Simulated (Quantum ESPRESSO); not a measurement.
# CrPdO2: which magnetic order is lowest, part 2 of 2

Wanted: the moments of CrPdO2 and the energy of each order that was tried.

Quantum ESPRESSO 7.5; LDA with U = 3.5 eV on Cr d (ortho-atomic projectors); plane waves with GBRV 1.5 LDA potentials, no spin-orbit coupling.

So far, absolute magnetization (μB): step 2 (run 1, typed as ferro +) 3.17.

### 3. Run 2 (antiferro q=(0,1/2,1/2) +−)

This order needs a doubled cell of 8 atoms. The wavevector q is in fractions of the reciprocal vectors of the crystal's primitive cell, as the cells of these inputs are built from it; moments change sign between cells as cos(2π q·R).

pw.in

```
&CONTROL
  calculation = 'scf'
  prefix = 'pwscf'
  outdir = './tmp'
  pseudo_dir = './pseudo'
  disk_io = 'nowf'
/
&SYSTEM
  ibrav = 0
  celldm(1) = 8
  nat = 8
  ntyp = 4
  ecutwfc = 40
  ecutrho = 280
  nbnd = 55
  occupations = 'smearing'
  smearing = 'fd'
  degauss = 0.00367493
  nspin = 2
  starting_magnetization(1) = 0.2143
  starting_magnetization(2) = -0.2143
  starting_magnetization(3) = 0
  starting_magnetization(4) = 0
/
&ELECTRONS
  conv_thr = 1.6d-08
  electron_maxstep = 150
  mixing_beta = 0.3
/
ATOMIC_SPECIES
Cr1    51.9961 cr_lda_v1.5.uspp.F.UPF
Cr2    51.9961 cr_lda_v1.5.uspp.F.UPF
Pd    106.4200 pd_lda_v1.4.uspp.F.UPF
O      15.9990 o_lda_v1.2.uspp.F.UPF
CELL_PARAMETERS alat
   0.3477229035402    0.2007579119502    1.4218766217815
  -0.6954458070804    0.4015158239003    2.8437532435629
  -0.3477229035402   -0.2007579119738    2.8437532435629
ATOMIC_POSITIONS crystal
Cr1     0.5000000000    0.0000000000    0.5000000000
Cr2     0.5000000000    0.5000000000    0.5000000000
Pd      0.0000000000    0.0000000000    0.0000000000
Pd      0.0000000000    0.5000000000    0.0000000000
O       0.8886740900    0.0000000000    0.8886740900
O       0.8886740900    0.5000000000    0.8886740900
O       0.1113259100    0.0000000000    0.1113259100
O       0.1113259100    0.5000000000    0.1113259100
K_POINTS automatic
8 4 8 0 0 0
HUBBARD {ortho-atomic}
U Cr1-3d 3.5000
U Cr2-3d 3.5000
```

Command:

```bash
$ OMP_NUM_THREADS=1 mpirun -n 4 pw.x -nk 4 -in pw.in > pw.out
```

What it wrote:

```text
[banner, memory and clock lines left out]
Program PWSCF v.7.5 starts

     Message from routine setup:
     using ibrav=0 with symmetry is DISCOURAGED, use correct ibrav instead

     bravais-lattice index     =            0
     lattice parameter (alat)  =       8.0000  a.u.
     unit-cell volume          =     609.8445 (a.u.)^3
     number of atoms/cell      =            8
     number of atomic types    =            4
     number of electrons       =        84.00
     number of Kohn-Sham states=           55
     kinetic-energy cutoff     =      40.0000  Ry
     charge density cutoff     =     280.0000  Ry
     scf convergence threshold =      1.6E-08
     mixing beta               =       0.3000
     number of iterations used =            8  plain     mixing
     Exchange-correlation= SLA  PZ   NOGX NOGC
                           (   1   1   0   0   0   0   0)
     Hubbard projectors: ortho-atomic
     Hubbard parameters of DFT+U (Dudarev formulation) in eV:
     U(Cr1-3d) =  3.5000
     U(Cr2-3d) =  3.5000

     Internal variables: lda_plus_u =T, lda_plus_u_kind = 0

     Internal variables: orbital_resolved =F, hub_pot_fix =F, apply_U = F

     celldm(1)=   8.000000  celldm(2)=   0.000000  celldm(3)=   0.000000
     celldm(4)=   0.000000  celldm(5)=   0.000000  celldm(6)=   0.000000

     crystal axes: (cart. coord. in units of alat)
               a(1) = (   0.347723   0.200758   1.421877 )
               a(2) = (  -0.695446   0.401516   2.843753 )
               a(3) = (  -0.347723  -0.200758   2.843753 )

     reciprocal axes: (cart. coord. in units 2 pi/alat)
               b(1) = (  1.437927  0.830187  0.234432 )
               b(2) = ( -0.718963  1.245281  0.000000 )
               b(3) = (  0.000000 -1.660375  0.234432 )

     PseudoPot. # 1 for Cr read from file:
     cr_lda_v1.5.uspp.F.UPF
     Pseudo is Ultrasoft + core correction, Zval = 14.0

     PseudoPot. # 2 for Cr read from file:
     cr_lda_v1.5.uspp.F.UPF
     Pseudo is Ultrasoft + core correction, Zval = 14.0

     PseudoPot. # 3 for Pd read from file:
     pd_lda_v1.4.uspp.F.UPF
     Pseudo is Ultrasoft + core correction, Zval = 16.0

     PseudoPot. # 4 for O  read from file:
     o_lda_v1.2.uspp.F.UPF
     Pseudo is Ultrasoft + core correction, Zval =  6.0

     atomic species   valence    mass     pseudopotential
     Cr1              14.00    51.99610     Cr( 1.00)
     Cr2              14.00    51.99610     Cr( 1.00)
     Pd               16.00   106.42000     Pd( 1.00)
     O                 6.00    15.99900     O ( 1.00)

     Starting magnetic structure
     atomic species   magnetization
     Cr1             0.214
     Cr2            -0.214
     Pd              0.000
     O               0.000

      4 Sym. Ops., with inversion, found

   Cartesian axes

     site n.     atom                  positions (alat units)
         1        Cr1    tau(   1) = (   0.0000000  -0.0000000   2.1328149  )
         2        Cr2    tau(   2) = (  -0.3477229   0.2007579   3.5546916  )
         3        Pd     tau(   3) = (   0.0000000   0.0000000   0.0000000  )
         4        Pd     tau(   4) = (  -0.3477229   0.2007579   1.4218766  )
         5        O      tau(   5) = (   0.0000000  -0.0000000   3.7907547  )
         6        O      tau(   6) = (  -0.3477229   0.2007579   5.2126314  )
         7        O      tau(   7) = (   0.0000000  -0.0000000   0.4748751  )
         8        O      tau(   8) = (  -0.3477229   0.2007579   1.8967517  )

     number of k points=    86  Fermi-Dirac smearing, width (Ry)=  0.0037
                       cart. coord. in units 2pi/alat
        k(    1) = (   0.0000000   0.0000000   0.0000000), wk =   0.0039062
        k(    2) = (   0.0000000  -0.2075468   0.0293040), wk =   0.0156250
        k(    3) = (   0.0000000  -0.4150936   0.0586080), wk =   0.0156250
        k(    4) = (   0.0000000  -0.6226405   0.0879120), wk =   0.0156250
        k(    5) = (  -0.0000000   0.8301873  -0.1172160), wk =   0.0039062
        [... 81 further k-points ...]

     Dense  grid:    48243 G-vectors     FFT dimensions: (  64, 125, 125)

     Smooth grid:    20879 G-vectors     FFT dimensions: (  48,  96,  96)

     Check: negative core charge=   -0.000005
     Generating pointlists ...
     new r_m :   0.1921 (alat units)  1.5370 (a.u.) for type    1
     new r_m :   0.1921 (alat units)  1.5370 (a.u.) for type    2
     new r_m :   0.1959 (alat units)  1.5671 (a.u.) for type    3
     new r_m :   0.1921 (alat units)  1.5370 (a.u.) for type    4

     Initial potential from superposition of free atoms

     starting charge      81.0000, renormalised to      84.0000

     negative rho (up, down):  7.510E-02 7.524E-02

     STARTING HUBBARD OCCUPATIONS:

     =================== HUBBARD OCCUPATIONS ===================
     ------------------------ ATOM    1 ------------------------
     Tr[ns(  1)] (up, down, total) =   3.40000  0.00000  3.40000
     Atomic magnetic moment for atom   1 =   3.40000
     [... lines left out ...]
     ------------------------ ATOM    2 ------------------------
     Tr[ns(  2)] (up, down, total) =   0.00000  3.40000  3.40000
     Atomic magnetic moment for atom   2 =  -3.40000
     [... lines left out ...]
     Number of occupied Hubbard levels =    6.8000

     Atomic wfc used for Hubbard projectors are orthogonalized

     Starting wfcs are   60 randomized atomic wfcs

     Self-consistent Calculation

     iteration #  1     ecut=    40.00 Ry     beta= 0.30
     Davidson diagonalization with overlap
     ethr =  1.00E-02,  avg # of iterations =  5.0

     =================== HUBBARD OCCUPATIONS ===================
     ------------------------ ATOM    1 ------------------------
     Tr[ns(  1)] (up, down, total) =   4.89531  2.77506  7.67037
     Atomic magnetic moment for atom   1 =   2.12025
     [... lines left out ...]
     ------------------------ ATOM    2 ------------------------
     Tr[ns(  2)] (up, down, total) =   2.77518  4.89535  7.67053
     Atomic magnetic moment for atom   2 =  -2.12016
     [... lines left out ...]
     Number of occupied Hubbard levels =   15.3409

     negative rho (up, down):  7.249E-02 7.231E-02

     total energy              =    -850.08941403 Ry
     estimated scf accuracy    <      64.72053879 Ry

     total magnetization       =     0.00 Bohr mag/cell
     absolute magnetization    =     4.77 Bohr mag/cell

     iteration #  2     ecut=    40.00 Ry     beta= 0.30
     Davidson diagonalization with overlap
     ethr =  1.00E-02,  avg # of iterations =  4.2

     negative rho (up, down):  7.519E-02 7.493E-02

     total energy              =    -872.50965730 Ry
     estimated scf accuracy    <     129.78003125 Ry

     total magnetization       =     0.00 Bohr mag/cell
     absolute magnetization    =     0.44 Bohr mag/cell

     [... further iterations left out ...]

     iteration # 20     ecut=    40.00 Ry     beta= 0.30
     Davidson diagonalization with overlap
     ethr =  1.17E-10,  avg # of iterations =  2.0

     negative rho (up, down):  7.861E-02 7.908E-02

     total energy              =    -877.62162150 Ry
     estimated scf accuracy    <       0.00000003 Ry

     total magnetization       =     0.00 Bohr mag/cell
     absolute magnetization    =     6.24 Bohr mag/cell

     iteration # 21     ecut=    40.00 Ry     beta= 0.30
     Davidson diagonalization with overlap
     ethr =  3.17E-11,  avg # of iterations =  1.3

     negative rho (up, down):  7.861E-02 7.908E-02

     Magnetic moment per site  (integrated on atomic sphere of radius R)
     atom   1 (R=0.192)  charge= 10.8775  magn=  2.4319
     atom   2 (R=0.192)  charge= 10.8771  magn= -2.4316
     atom   3 (R=0.196)  charge= 11.9610  magn= -0.0041
     atom   4 (R=0.196)  charge= 11.9621  magn=  0.0041
     atom   5 (R=0.192)  charge=  5.4648  magn=  0.0067
     atom   6 (R=0.192)  charge=  5.4654  magn= -0.0066
     atom   7 (R=0.192)  charge=  5.4648  magn=  0.0067
     atom   8 (R=0.192)  charge=  5.4654  magn= -0.0066

     End of self-consistent calculation

     =================== HUBBARD OCCUPATIONS ===================
     ------------------------ ATOM    1 ------------------------
     Tr[ns(  1)] (up, down, total) =   3.58422  0.60562  4.18984
     Atomic magnetic moment for atom   1 =   2.97860
     [... lines left out ...]
     ------------------------ ATOM    2 ------------------------
     Tr[ns(  2)] (up, down, total) =   0.60561  3.58423  4.18984
     Atomic magnetic moment for atom   2 =  -2.97862
     [... lines left out ...]
     Number of occupied Hubbard levels =    8.3797

     Number of k-points >= 100: set verbosity='high' to print the bands.

     the Fermi energy is    12.6513 ev

!    total energy              =    -877.62162151 Ry
     estimated scf accuracy    <          6.4E-09 Ry
     smearing contrib. (-TS)   =      -0.00202899 Ry
     internal energy E=F+TS    =    -877.61959253 Ry

     The total energy is F=E-TS. E is the sum of the following terms:
     one-electron contribution =    -319.83899355 Ry
     hartree contribution      =     211.02988984 Ry
     xc contribution           =    -135.44395690 Ry
     ewald contribution        =    -633.62375323 Ry
     Hubbard energy            =       0.25722132 Ry

     total magnetization       =     0.00 Bohr mag/cell
     absolute magnetization    =     6.24 Bohr mag/cell

     convergence has been achieved in  21 iterations
```

Elapsed: 17 min, on 4 MPI ranks of Intel Xeon Platinum 8375C at 2.90GHz (Ice Lake), shared host; peak memory 1.3 GiB.

Spin moment in the atom's sphere by atom:

```
atom  spin moment in the atom's sphere (μB)
 Cr1                                   2.43
 Cr2                                  -2.43
 Pd3                                   0.00
 Pd4                                   0.00
  O5                                   0.01
  O6                                  -0.01
  O7                                   0.01
  O8                                  -0.01
```

Read from the output:

```yaml
smearing_term_ts: 0.02761 eV
magnetization: 0 μB
absolute_magnetization: 6.244 μB
final_state: antiferromagnetic
```

Spin density in the ac plane at fractional y = 0.000, with atoms of Cr and Pd and O within 0.2 Å of it.

Ten even steps from '0' (-0.1 e/Å³) to '9' (3.7 e/Å³), each cell a mean:
```
00000000000000000
00000000000000000
00000000000000000
00000000000000000
00000000000000000
00000000000000000
00000000000000000
00000000000000000
00011000000000000
00002311000000000
00000375310000000
00000038961000000
00000002897200000
00000000135620000
00000000001121000
00000000000001100
00000000000000000
00000000000000000
00000000000000000
00000000000000000
00000000000000000
00000000000000000
00000000000000000
00000000000000000
```
Columns run along a (6.3 Å), rows up along c (12.2 Å). Atoms in or near the plane, at fractional coordinates: Cr at (0.50, 0.50), Pd at (0.00, 0.00), O at (0.89, 0.89), O at (0.11, 0.11).

Valence density in the ac plane at fractional y = 0.000, with atoms of Cr and Pd and O within 0.2 Å of it. It is the smooth field of the valence electrons, not physical close to the nuclei.

Ten even steps from '_' (0 e/Å³) to '@' (13 e/Å³), each cell a mean:
```
..--==..______________..::::..__--
::++##==..______________..====::__
__..--++--________________..==++--
--____......__________________--++
--::____________________________..
__....____________________________
__________________________________
__________________________________
________..________________________
________..==--..__________________
__________--@@%%--________________
____________--@@****..____________
______________..##%%%%::__________
__________________==@@##..________
____________________..----..______
__________________________________
__________________________________
__________________________________
______________________________....
--..__________________________..--
====::__________________..::..__..
..--++--..______________..==++--__
..__::==--..______________..**##++
::--__..::::__________..____..++..
```
Columns run along a (6.3 Å), rows up along c (12.2 Å). Atoms in or near the plane, at fractional coordinates: Cr at (0.50, 0.50), Pd at (0.00, 0.00), O at (0.89, 0.89), O at (0.11, 0.11).

### 4. Start 3: antiferro q=(0,0,1/2) +−

This order needs a doubled cell of 8 atoms.

pw.in

```
&CONTROL
  calculation = 'scf'
  prefix = 'pwscf'
  outdir = './tmp'
  pseudo_dir = './pseudo'
  disk_io = 'nowf'
/
&SYSTEM
  ibrav = 0
  celldm(1) = 8
  nat = 8
  ntyp = 4
  ecutwfc = 40
  ecutrho = 280
  nbnd = 55
  occupations = 'smearing'
  smearing = 'fd'
  degauss = 0.00367493
  nspin = 2
  starting_magnetization(1) = 0.2143
  starting_magnetization(2) = -0.2143
  starting_magnetization(3) = 0
  starting_magnetization(4) = 0
/
&ELECTRONS
  conv_thr = 1.6d-08
  electron_maxstep = 150
  mixing_beta = 0.3
/
ATOMIC_SPECIES
Cr1    51.9961 cr_lda_v1.5.uspp.F.UPF
Cr2    51.9961 cr_lda_v1.5.uspp.F.UPF
Pd    106.4200 pd_lda_v1.4.uspp.F.UPF
O      15.9990 o_lda_v1.2.uspp.F.UPF
CELL_PARAMETERS alat
   0.3477229035402    0.2007579119502    1.4218766217815
  -0.3477229035402    0.2007579119502    1.4218766217815
   0.0000000000000   -0.8030316478479    2.8437532435629
ATOMIC_POSITIONS crystal
Cr1     0.5000000000    0.5000000000    0.2500000000
Cr2     0.5000000000    0.5000000000    0.7500000000
Pd      0.0000000000    0.0000000000    0.0000000000
Pd      0.0000000000    0.0000000000    0.5000000000
O       0.8886740900    0.8886740900    0.4443370450
O       0.8886740900    0.8886740900    0.9443370450
O       0.1113259100    0.1113259100    0.0556629550
O       0.1113259100    0.1113259100    0.5556629550
K_POINTS automatic
8 8 4 0 0 0
HUBBARD {ortho-atomic}
U Cr1-3d 3.5000
U Cr2-3d 3.5000
```

What it wrote:

```text
     [... lines left out ...]
Program PWSCF v.7.5 starts
     [... lines left out ...]
     number of atoms/cell      =            8
     [... lines left out ...]
     number of electrons       =        84.00
     number of Kohn-Sham states=           55
     kinetic-energy cutoff     =      40.0000  Ry
     charge density cutoff     =     280.0000  Ry
     scf convergence threshold =      1.6E-08
     [... lines left out ...]
      4 Sym. Ops., with inversion, found ( 2 have fractional translation)
     [... lines left out ...]
     number of k points=    78  Fermi-Dirac smearing, width (Ry)=  0.0037
     [... lines left out ...]
     iteration # 21     ecut=    40.00 Ry     beta= 0.30
     [... lines left out ...]
     Magnetic moment per site  (integrated on atomic sphere of radius R)
     atom   1 (R=0.192)  charge= 10.8765  magn=  2.4284
     atom   2 (R=0.192)  charge= 10.8765  magn= -2.4284
     atom   3 (R=0.196)  charge= 11.9613  magn= -0.0001
     atom   4 (R=0.196)  charge= 11.9613  magn= -0.0001
     atom   5 (R=0.192)  charge=  5.4652  magn= -0.0105
     atom   6 (R=0.192)  charge=  5.4652  magn=  0.0105
     atom   7 (R=0.192)  charge=  5.4652  magn= -0.0105
     atom   8 (R=0.192)  charge=  5.4652  magn=  0.0105
     [... lines left out ...]
     Tr[ns(  1)] (up, down, total) =   3.58237  0.60761  4.18997
     [... lines left out ...]
     Tr[ns(  2)] (up, down, total) =   0.60757  3.58240  4.18997
     [... lines left out ...]
     the Fermi energy is    12.6547 ev
!    total energy              =    -877.62195527 Ry
     estimated scf accuracy    <          8.1E-09 Ry
     smearing contrib. (-TS)   =      -0.00202243 Ry
     [... lines left out ...]
     total magnetization       =    -0.00 Bohr mag/cell
     absolute magnetization    =     6.19 Bohr mag/cell
     convergence has been achieved in  21 iterations
```

Elapsed: 7.1 min, on 4 MPI ranks; peak memory 1.1 GiB.

Spin moment in the atom's sphere by atom:

```
atom  spin moment in the atom's sphere (μB)
 Cr1                                   2.43
 Cr2                                  -2.43
 Pd3                                   0.00
 Pd4                                   0.00
  O5                                  -0.01
  O6                                   0.01
  O7                                  -0.01
  O8                                   0.01
```

Numbers from this step:

| Item | Value |
| --- | --- |
| smearing term TS | 0.02752 eV |
| magnetization | 0 μB |
| absolute magnetization | 6.193 μB |
| final state | antiferromagnetic |

### 5. The states side by side

An order is kept where moments of 0.15 μB or more survive with the typed signs; meshes match where a doubled cell samples the same k points as the first cell.

Orders:

```
                     start        final state  typed order kept  energy over the lowest (meV a seeded atom)  largest site moment (μB)  net moment (μB a cell of the first run)  mesh matched  CPU time (s)
                   ferro +      ferromagnetic               yes                                       1.541                     2.463                                    2.909           yes         333.7
antiferro q=(0,1/2,1/2) +-  antiferromagnetic               yes                                       2.271                     2.432                                        0           yes          3964
  antiferro q=(0,0,1/2) +-  antiferromagnetic               yes                                           0                     2.428                                        0           yes          1714
```

### 6. A Heisenberg model

E = −Σ J e·e over ordered pairs of unit vectors, so each pair counts twice. As many shells are taken as there are differences of energy, so the couplings are solved for and no residual tests the model; further shells are folded in, and shells whose pairs keep their relative signs in all orders cancel and are not probed. Couplings from the energies:

```
 pair  distance (Å)  neighbours an atom  J (meV)
Cr-Cr         2.944                   6  -0.4765
Cr-Cr         6.255                   6   0.5676
```

### 7. Occupations of the corrected shells in the lowest state

Occupations of the Hubbard shells:

```
block  type  shell  spin  electrons             occupation numbers
    1   Cr1     3d    up      3.582  0.315 0.328 0.978 0.980 0.981
    1   Cr1     3d  down     0.6076  0.052 0.065 0.066 0.209 0.215
    2   Cr2     3d    up     0.6076  0.052 0.065 0.066 0.209 0.215
    2   Cr2     3d  down      3.582  0.315 0.328 0.978 0.980 0.981
```

### 8. Summary of results

- lowest state found: antiferromagnetic (from antiferro q=(0,0,1/2) +-)
- largest site moment: 2.43 μB
- next state with moments: ferromagnetic, 1.54 meV a seeded atom higher
- J of the weightiest shell (Cr-Cr, 6.25 Å; E = −Σ J e·e, ordered pairs): 0.568 meV

In words: The two lowest states lie so close that the mesh, the smearing, the functional or spin–orbit coupling could swap them. The largest moment changes by 1.4 % between the kept orders, as for well localised moments. Only these 3 starts were compared; other wavevectors, canted and longer-period orders were not. A computed site moment is spin alone and hangs on the region that is counted: the program's spheres do not touch and miss the tail of the moment. Measured moments hold any orbital part as well, and belong to the order of the sample, which need not be the order of this run. The smearing term is large for its width, so states at the Fermi level are partly filled: at this level the cell is a metal or has a gap of a few widths at most.

Calculation against experiment:

| quantity | measured | in the sphere | projected shell |
| --- | --- | --- | --- |
| moment (Cr) (μB) | 2.2 | 2.43 (+10.4 %) | 2.97 (+35.2 %) |

Measured values from arxiv:1403.2804 (2014).

Verdict: For the moment, of the levels listed nearest comes in the sphere (+10.4 %) and farthest projected shell (+35.2 %). No cell relaxation is part of this session.

[Logs and program files are shortened in this print: banners, set-up blocks, solver, clock and traceback lines can be left out without a mark of their own.]

[Logs are printed without paths, hosts, clocks, repeated set-up lines and the standing remarks that a program may print on its own settings, such as how far it seeks lower states.]

[Hosts, paths, dates, database ids (printed as entryN), source tags and the programs' standing remarks are cut or masked in the printed files.]

[Where a cell is said to come from a database of computed structures, the database is the Materials Project.]
